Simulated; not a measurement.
# Eu (Im-3m): thermal expansion from first principles, part 2 of 3

Aim: the lattice, expansion, heat capacity and bulk modulus of Eu as it warms.

DFT PBE, scalar-relativistic, plane waves, PAW.

So far. Step 2 (Probe on a coarse mesh): The start is under -1.6 GPa at this level and looks like a metal on this mesh. The relaxed cell has a = 4.385 Å (conventional setting).

The database entry behind the starting cell differs from later determinations by our own check (about 0.5 % long), so it need not match the best structure at ambient conditions.

## Step 5: Relaxing to small residual forces and stress

The relaxation is repeated with tighter thresholds on force and stress, since phonons are sensitive to what is left; a change of mesh or smearing in the input moves the cell too.

File input.yaml:

```yaml
crystal:
  lattice:
    - [-2.1923803841, 2.1923803841, 2.1923803841]
    - [2.1923803841, -2.1923803841, 2.1923803841]
    - [2.1923803841, 2.1923803841, -2.1923803841]
  atoms:
    - { symbol: Eu, position: [0.0, 0.0, 0.0], spin: 7.71 }
kpoints:
  mp_grid: { grid: [16, 16, 16] }
hamiltonian:
  xc: pbe
scf:
  occupations: { method: gaussian, width: 0.15 }
output:
  forces: true
  stress: true
  eigenvalues: true
  populations: true
magnetization:
  spin_polarized: true
relax:
  adjacent_minimum: "off"
  f_tol: 0.001
  max_steps: 60
  cell: { stress_tol: 0.01 }
```

Launch:

```bash
$ dft run input.yaml --threads 4 --pin off --max-ram 8192MiB --backend cpu --events-out ev --progress --plain --runs-dir out
```

Numbers of over 12 decimals in the logs are rounded to 6 here.

Output:

```text
[...]
Crystal: 1 atoms, lattice volume = 42.151 Å³
Basis set: ecut = 420 eV, 791 PW (Γ), exchange–correlation on 54×54×54 points (8 copies of the dense FFT grid, shifted against one another)
Bands: 17, of which v1, the nominal top of the filled ones, is band 9 counted from 1 (8 counted from 0)
Symmetry: 48 space group operations
[...]
cell:  # Å, volume = 42.1653 Å³
    - [-2.192629, 2.192629, 2.192629]
    - [2.192629, -2.192629, 2.192629]
    - [2.192629, 2.192629, -2.192629]
  atoms:
    - { symbol: Eu, position: [0.0, 0.0, 0.0] }
--- Löwdin populations: 1 site ---
  site symbol       q [e]    m [muB]
     0     Eu     16.9767     7.2670
  spilling = 0.001369 (of n_electrons = 17.000000)
[key lines of the parts left out:]
SCF converged after 8 iterations
Magnetization: 7.2764 μB (12.1382 up, 4.8618 down)
Free energy (F): -8766.477212 eV
Fermi energy:    9.120766 eV
P = ⅓ Tr σ = 0.0081 GPa (0.081 kbar)
```

Elapsed: 9.4 s, on 4 threads of Arm Neoverse V2, shared host; peak memory 0.47 GiB.

Little changed from the start: no atom moved by 0.005 Å and no cell edge by 0.1 %.

Numbers from this step:

```yaml
magnetization: 7.276 μB
absolute_magnetization: 7.276 μB
site_moments: 7.020 μB
pressure: 0.008135 GPa
volume_per_atom: 42.17 Å³
```

The residual pressure is 0.0081 GPa, small enough for phonons.

## Step 6: A faulty attempt

This input was changed on purpose, to see how the program answers.

File input.yaml:

```yaml
crystal:
  lattice:
    - [-2.1926287588, 2.1926287588, 2.1926287588]
    - [2.1926287588, -2.1926287588, 2.1926287588]
    - [2.1926287588, 2.1926287588, -2.1926287588]
  atoms:
    - { symbol: Eu, position: [0.0, 0.0, 0.0], spin: 7.72 }
kpoints:
  mp_grid: { grid: [17, 17, 17] }
hamiltonian:
  xc: pbe
scf:
  occupations: { method: gaussian, width: 0.15 }
  max_iter: 60
output:
  eigenvalues: true
  populations: true
magnetization:
  spin_polarized: true
phonons:
  supercell: [2, 2, 2]
  thermal_expansion: {}
```

Output:

```text
Error: 3 input errors — fix all and re-run
  1. invalid value for `phonons.supercell`: axis 0: the count 2 must divide kpoints.mp_grid.grid dimension 17 — the displaced supercells solve the k-mesh folded onto them, whose points must be the deck's own; the next dimension that the batch's repeats divide is 18
  2. invalid value for `phonons.supercell`: axis 1: the count 2 must divide kpoints.mp_grid.grid dimension 17 — the displaced supercells solve the k-mesh folded onto them, whose points must be the deck's own; the next dimension that the batch's repeats divide is 18
  3. invalid value for `phonons.supercell`: axis 2: the count 2 must divide kpoints.mp_grid.grid dimension 17 — the displaced supercells solve the k-mesh folded onto them, whose points must be the deck's own; the next dimension that the batch's repeats divide is 18
```

The job ended after 0.02 s (4 threads; peak memory 0.032 GiB).

The program refused the input before any cycle.

The program's message: “Error: 3 input errors — fix all and re-run
  1. invalid value for `phonons.supercell`: axis 0: the count 2 must divide kpoints.mp_grid.grid dimension 17 — the displaced supercells solve the k-mesh fol …”

The fault put into the input: a k mesh that the supercell doesn't divide.

## Step 7: Phonons on strained cells

Thermal expansion follows from how the free energy of the vibrations (and of the electrons in a metal) changes with strain, so the program makes strained cells, their phonons and a fit in one run.

input.yaml, the sections that differ from step 6:

```yaml
kpoints:
  mp_grid: { grid: [16, 16, 16] }
scf:
  occupations: { method: gaussian, width: 0.15 }
phonons:
  method: dfpt
  qmesh: [2, 2, 2]
  temperatures: { t_max: 1200.0, t_step: 50 }
  thermal_expansion: {}
# crystal, hamiltonian, output, magnetization: as in step 6
```

Output:

```text
[...]
Crystal: 1 atoms, lattice volume = 42.165 Å³
Basis set: ecut = 487.2 eV, 1055 PW (Γ), exchange–correlation on 60×60×60 points (8 copies of the dense FFT grid, shifted against one another)
Bands: 17, of which v1, the nominal top of the filled ones, is band 9 counted from 1 (8 counted from 0)
Symmetry: 48 space group operations
[...]
k-points: 145 of 4096
[...]
Starting moments: Σ|m| = 7.72 μB on 1 of 1 site
[...]
SCF iter  14: F=-8766.480945 eV  HF=-8766.480945 eV  |F-HF|=5.46e-12  |Δ(HF+E_count)|=  5.09e-11  Δρ=1.36e-7 (↑1.36e-7 ↓6.58e-9)  dr2=6.35e-12  dr2_m=1.83e-12  M=7.276 μB ∫|m|=7.276 μB  ethr=1.00e-12  ⟨swp⟩=5.2  Hψ=19498  notcnv=0
SCF 1 converged in 14 iterations: F = -8766.480945 eV  dr2 = 6.35e-12
[...]
relax step   1: F+E_penalty+E_count = -8766.48094543 eV  Δ(F+E_penalty+E_count) = +0.000e0 eV  max|allowed force component| = 0.000e0 eV/Å  Δτ_max = 0.0000 Å  (14 SCF iters, accepted)
SCF converged after 14 iterations
Magnetization: 7.2756 μB (12.1378 up, 4.8622 down)
Absolute magnetization: 7.2756 μB (∫|ρ↑−ρ↓|, with the PAW one-centre terms)
[...]
Per-site moments (μB) at R_I (Å): [(7.020164, 1.566570)]
Free energy (F): -8766.480945 eV
[...]
Internal energy: -8766.464970 eV  (E = F + TS)
E sigma→0 (E₀):  -8766.472958 eV
Entropy (-TS):   -0.015976 eV (-15.976 meV/atom)
Fermi energy:    9.120499 eV
[...]
--- Stress (GPa, compression-positive) ---
        0.017201      -0.000000       0.000000
       -0.000000       0.017201      -0.000000
        0.000000      -0.000000       0.017201
  P = ⅓ Tr σ = 0.0172 GPa (0.172 kbar)
--- Band table (eV; the first three rows and the last of 290) ---
  k-point 0 ↑: bands = [... 5 lower, 8.5626, 8.5626, 8.5626, 8.7207, 8.7207, 8.7207, 8.7614, 10.9546, ... 4 higher]
  k-point 1 ↑: bands = [... 5 lower, 8.5618, 8.5641, 8.5656, 8.7157, 8.7182, 8.7184, 8.7531, 10.8887, ... 4 higher]
  k-point 2 ↑: bands = [... 5 lower, 8.5597, 8.5676, 8.5746, 8.7020, 8.7047, 8.7126, 8.7399, 10.7105, ... 4 higher]
  k-point 144 ↓: bands = [... 5 lower, 8.7941, 12.9728, 12.9728, 12.9728, 13.1391, 13.5046, 13.5046, 13.5046, ... 4 higher]
── thermal expansion: 3 new cells, 3 in all ──
thermal expansion: relaxation of cell 2
thermal expansion: relaxation of cell 3
── thermal expansion: 2 new cells, 5 in all ──
thermal expansion: relaxation of cell 4
thermal expansion: lower-state search of cell 4
thermal expansion: electrons of cell 4
thermal expansion: phonons of cell 4
thermal expansion: relaxation of cell 5
thermal expansion: electrons of cell 1
thermal expansion: electrons of cell 2
thermal expansion: electrons of cell 3
thermal expansion: electrons of cell 5
thermal expansion: phonons of cell 5
── thermal expansion: 8 new cells, 13 in all ──
thermal expansion: relaxation of cell 6
thermal expansion: relaxation of cell 7
thermal expansion: relaxation of cell 8
thermal expansion: relaxation of cell 9
thermal expansion: relaxation of cell 10
thermal expansion: relaxation of cell 11
thermal expansion: relaxation of cell 12
thermal expansion: relaxation of cell 13
thermal expansion: electrons of cell 6
thermal expansion: electrons of cell 7
thermal expansion: electrons of cell 8
thermal expansion: electrons of cell 9
thermal expansion: electrons of cell 10
thermal expansion: electrons of cell 11
thermal expansion: electrons of cell 12
thermal expansion: electrons of cell 13
thermal expansion: phonons of cell 6
thermal expansion: phonons of cell 7
thermal expansion: phonons of cell 8
thermal expansion: phonons of cell 9
thermal expansion: phonons of cell 10
--- Relaxed structure (1 steps of the walk, 1 accepted, 0 SCFs on fresh bases) ---
  F+E_penalty+E_count = -8766.48094543 eV   max|allowed force component| = 0.000e0 eV/Å
  atoms:
    - { symbol: Eu, position: [0.0, 0.0, 0.0] }
--- Thermal expansion: 13 cells in 3 rounds, 0 GPa ---
  no lower state was reached at cell 4
  without vibrations: a 3.79478, b 3.79478, c 3.79478 Å, V 42.0668 Å³, B 13.69 GPa
  at 0 K: a 3.79826, b 3.79826, c 3.79826 Å, V 42.1825 Å³, B 13.52 GPa
  zero-point expansion: a +0.092, b +0.092, c +0.092, V +0.275 %
      T/K        a/Å        b/Å        c/Å       V/Å³ | expansion of a, b, c, V (1e-6/K)   | that of V in the mean from 25 °C | C_P, C_V (J/mol K of the cell) | B_T, B_S (GPa)
     0.00    3.79826    3.79826    3.79826    42.1825 |    0.00    0.00    0.00    0.00 |   65.72 |     0.000     0.000 |    13.52    13.52
   150.00    3.80837    3.80837    3.80837    42.5203 |   24.29   24.29   24.29   72.87 |   79.26 |    25.027    24.767 |    12.78    12.92
   298.15    3.82340    3.82340    3.82340    43.0256 |   28.60   28.60   28.60   85.81 |       - |    26.501    25.822 |    11.93    12.24
   400.00    3.83500    3.83500    3.83500    43.4186 |   30.84   30.84   30.84   92.51 |   89.69 |    27.319    26.299 |    11.40    11.84
   550.00    3.85355    3.85355    3.85355    44.0514 |   33.33   33.33   33.33   99.98 |   94.67 |    28.778    27.214 |    10.72    11.33
   700.00    3.87337    3.87337    3.87337    44.7346 |   34.94   34.94   34.94  104.81 |   98.85 |    31.093    28.981 |    10.19    10.94
   850.00    3.89401    3.89401    3.89401    45.4536 |   35.81   35.81   35.81  107.42 |  102.26 |    34.313    31.660 |     9.88    10.71
  1000.00    3.91506    3.91506    3.91506    46.1947 |   35.93   35.93   35.93  107.78 |  104.95 |    37.816    34.638 |     9.84    10.74
  1150.00    3.93600    3.93600    3.93600    46.9402 |   35.04   35.04   35.04  105.12 |  106.81 |    40.998    37.373 |    10.09    11.07
  1200.00    3.94286    3.94286    3.94286    47.1857 |   34.50   34.50   34.50  103.49 |  107.21 |    41.932    38.191 |    10.24    11.25
  the static fit leaves 0.004 meV an atom of the energies and, of the stresses, 0.001 GPa of each cell's largest along a strain (root mean squares over the cells), whose Pulay part it has at -0.039 GPa
  vibrations' free energy: its fit leaves 0.0016 meV an atom at the most
  the electrons' free energy at temperature is in it; its fit leaves 0.0866 meV an atom at the most
  free energies summed between the sampled wave vectors
  estimated error of the fitted expansion in any direction: up to 0.855e-6/K, at 1200 K (an estimate, not a bound: it was exceeded on models of known expansion)
  by sums over the sampled wave vectors an expansion of the volume parts by up to 15.67e-6/K
  by a static energy of one degree less an expansion of the volume parts by up to 0.77e-6/K
--- Löwdin populations: 1 site ---
  site symbol       q [e]    m [muB]
     0     Eu     16.9766     7.2661
  spilling = 0.001375 (of n_electrons = 17.000000)
```

Wall time 16 min (4 threads); peak memory 3.9 GiB.

This step gave:

```yaml
pressure: 0.01720 GPa
volume_expansion_coefficient_at_298_k: 85.81 1e-6/K
c_p_at_298_k: 26.50 J/mol-atom/K
entropy_at_298_k: 60.93 J/mol-atom/K
isothermal_bulk_modulus_at_298_k: 11.93 GPa
grueneisen_parameter_at_298_k: 1.027
volume_at_298_k: 43.03 Å³/atom
principal_linear_expansion_coefficients_at_298_k: 28.6, 28.6, 28.6 1e-6/K
```

Strained cells of the study; zero-point energy where phonons were solved; the pressures are stresses at a fixed cutoff and can carry an offset from the finite basis. Expansion cells, by row:

```
cell  |a| (Å)  |b| (Å)  |c| (Å)  V (Å³/atom)  E - E_lowest (meV/atom)  pressure, compression positive (GPa)  gap (eV)  zero-point energy (meV/atom)
   1    3.798    3.798    3.798        42.17                    0.003                                -0.021         -                             -
   2    3.828    3.828    3.828        43.19                    0.906                                -0.334         -                             -
   3    3.768    3.768    3.768        41.17                     1.15                                 0.319         -                             -
   4      3.8      3.8      3.8        42.23                        0                                 -0.04         -                         10.43
   5    3.819    3.819    3.819        42.86                    0.406                                -0.238         -                         10.28
   6    3.832    3.832    3.832         43.3                    1.132                                -0.367         -                         10.18
   7    3.864    3.864    3.864         44.4                    4.441                                -0.665         -                         9.913
   8    3.896    3.896    3.896        45.53                    9.853                                -0.939         -                         9.644
   9    3.929    3.929    3.929        46.69                     17.3                                 -1.19         -                         9.372
  10    3.962    3.962    3.962        47.88                    26.73                                -1.421         -                         9.102
  11    3.762    3.762    3.762        40.98                    1.616                                 0.388         -                             -
  12    3.781    3.781    3.781         41.6                    0.398                                 0.168         -                             -
  13    3.994    3.994    3.994        49.04                     37.5                                -1.624         -                             -
```

Quasi-harmonic; a, b, c are the run's own cell vectors. Expansion, by row:

```
T (K)  a (Å)  b (Å)  c (Å)  alpha (deg)  beta (deg)  gamma (deg)  cell volume (Å³/cell)  alpha_a (1e-6/K)  alpha_b (1e-6/K)  alpha_c (1e-6/K)  alpha_V (1e-6/K)  C_P (J/mol-atom/K)  C_V (J/mol-atom/K)  S (J/mol-atom/K)  B_T (GPa)  B_S (GPa)  Grueneisen  extrapolation  fit error (1e-6/K)
    0  3.798  3.798  3.798        109.5       109.5        109.5                  42.18                 0                 0                 0                 0                   0                   0                 0      13.52      13.52           -           0.01                   0
   50    3.8    3.8    3.8        109.5       109.5        109.5                  42.24             17.92             17.92             17.92             53.77                20.1               20.05             17.81      13.36       13.4       0.912              0                0.08
  100  3.804  3.804  3.804        109.5       109.5        109.5                  42.37             22.27             22.27             22.27             66.82               23.96               23.81              33.3      13.08      13.16       0.936              0                0.06
  150  3.808  3.808  3.808        109.5       109.5        109.5                  42.52             24.29             24.29             24.29             72.87               25.03               24.77             43.24      12.78      12.92       0.963              0                0.09
  200  3.813  3.813  3.813        109.5       109.5        109.5                  42.68             25.92             25.92             25.92             77.77               25.63               25.24             50.53      12.49      12.68       0.989              0                 0.1
  250  3.818  3.818  3.818        109.5       109.5        109.5                  42.85             27.36             27.36             27.36             82.09                26.1               25.57              56.3       12.2      12.45       1.011              0                 0.1
298.1  3.823  3.823  3.823        109.5       109.5        109.5                  43.03              28.6              28.6              28.6             85.81                26.5               25.82             60.93      11.93      12.24       1.027              0                0.08
  300  3.824  3.824  3.824        109.5       109.5        109.5                  43.03             28.65             28.65             28.65             85.95               26.52               25.83              61.1      11.92      12.24       1.028              0                0.08
  350  3.829  3.829  3.829        109.5       109.5        109.5                  43.22              29.8              29.8              29.8              89.4               26.92               26.07             65.22      11.65      12.03        1.04              0                0.05
  400  3.835  3.835  3.835        109.5       109.5        109.5                  43.42             30.84             30.84             30.84             92.51               27.32                26.3             68.83       11.4      11.84       1.048              0                0.06
  450  3.841  3.841  3.841        109.5       109.5        109.5                  43.62             31.77             31.77             31.77              95.3               27.75               26.55             72.08      11.16      11.66       1.052              0                0.11
  500  3.847  3.847  3.847        109.5       109.5        109.5                  43.83              32.6              32.6              32.6             97.79               28.22               26.84             75.03      10.93      11.49       1.051              0                0.16
  550  3.854  3.854  3.854        109.5       109.5        109.5                  44.05             33.33             33.33             33.33             99.98               28.78               27.21             77.74      10.72      11.33       1.045              0                0.18
  600   3.86   3.86   3.86        109.5       109.5        109.5                  44.27             33.96             33.96             33.96             101.9               29.43               27.69             80.27      10.52      11.19       1.032              0                0.19
  650  3.867  3.867  3.867        109.5       109.5        109.5                   44.5             34.49             34.49             34.49             103.5                30.2               28.27             82.66      10.35      11.05       1.015              0                0.17
  700  3.873  3.873  3.873        109.5       109.5        109.5                  44.73             34.94             34.94             34.94             104.8               31.09               28.98             84.93      10.19      10.94       0.993              0                0.12
  750   3.88   3.88   3.88        109.5       109.5        109.5                  44.97              35.3              35.3              35.3             105.9               32.09                29.8             87.11      10.06      10.84       0.969              0                0.08
  800  3.887  3.887  3.887        109.5       109.5        109.5                  45.21             35.59             35.59             35.59             106.8               33.17                30.7             89.21       9.96      10.76       0.943              0                0.16
  850  3.894  3.894  3.894        109.5       109.5        109.5                  45.45             35.81             35.81             35.81             107.4               34.31               31.66             91.26       9.88      10.71       0.918              0                0.27
  900  3.901  3.901  3.901        109.5       109.5        109.5                   45.7             35.94             35.94             35.94             107.8               35.49               32.65             93.25       9.83      10.69       0.894              0                0.36
  950  3.908  3.908  3.908        109.5       109.5        109.5                  45.95             35.99             35.99             35.99               108               36.66               33.65              95.2       9.82       10.7       0.871              0                0.42
 1000  3.915  3.915  3.915        109.5       109.5        109.5                  46.19             35.93             35.93             35.93             107.8               37.82               34.64             97.11       9.84      10.74       0.851              0                0.41
 1050  3.922  3.922  3.922        109.5       109.5        109.5                  46.44             35.76             35.76             35.76             107.3               38.93               35.59             98.98       9.89      10.81       0.833              0                 0.3
 1100  3.929  3.929  3.929        109.5       109.5        109.5                  46.69             35.46             35.46             35.46             106.4                  40               36.51             100.8       9.97      10.92       0.817              0                0.09
 1150  3.936  3.936  3.936        109.5       109.5        109.5                  46.94             35.04             35.04             35.04             105.1                  41               37.37             102.6      10.09      11.07       0.802              0                0.36
 1200  3.943  3.943  3.943        109.5       109.5        109.5                  47.19              34.5              34.5              34.5             103.5               41.93               38.19             104.4      10.24      11.25       0.789              0                0.86
```

[end of part 2 of 3]

[Logs are printed without paths, hosts, clocks, repeated set-up lines and the standing remarks that a program may print on its own settings, such as how far it seeks lower states.]

[Hosts, paths, dates, database ids (printed as entryN), source tags and the programs' standing remarks are cut or masked in the printed files.]

[A step with changed settings may run another functional than the one named; its input shows which.]

[Pressures of single members of a volume series are the stress at the run's cutoff; with an incomplete basis they can lie off −dE/dV of the same runs, and they are not shown converged.]
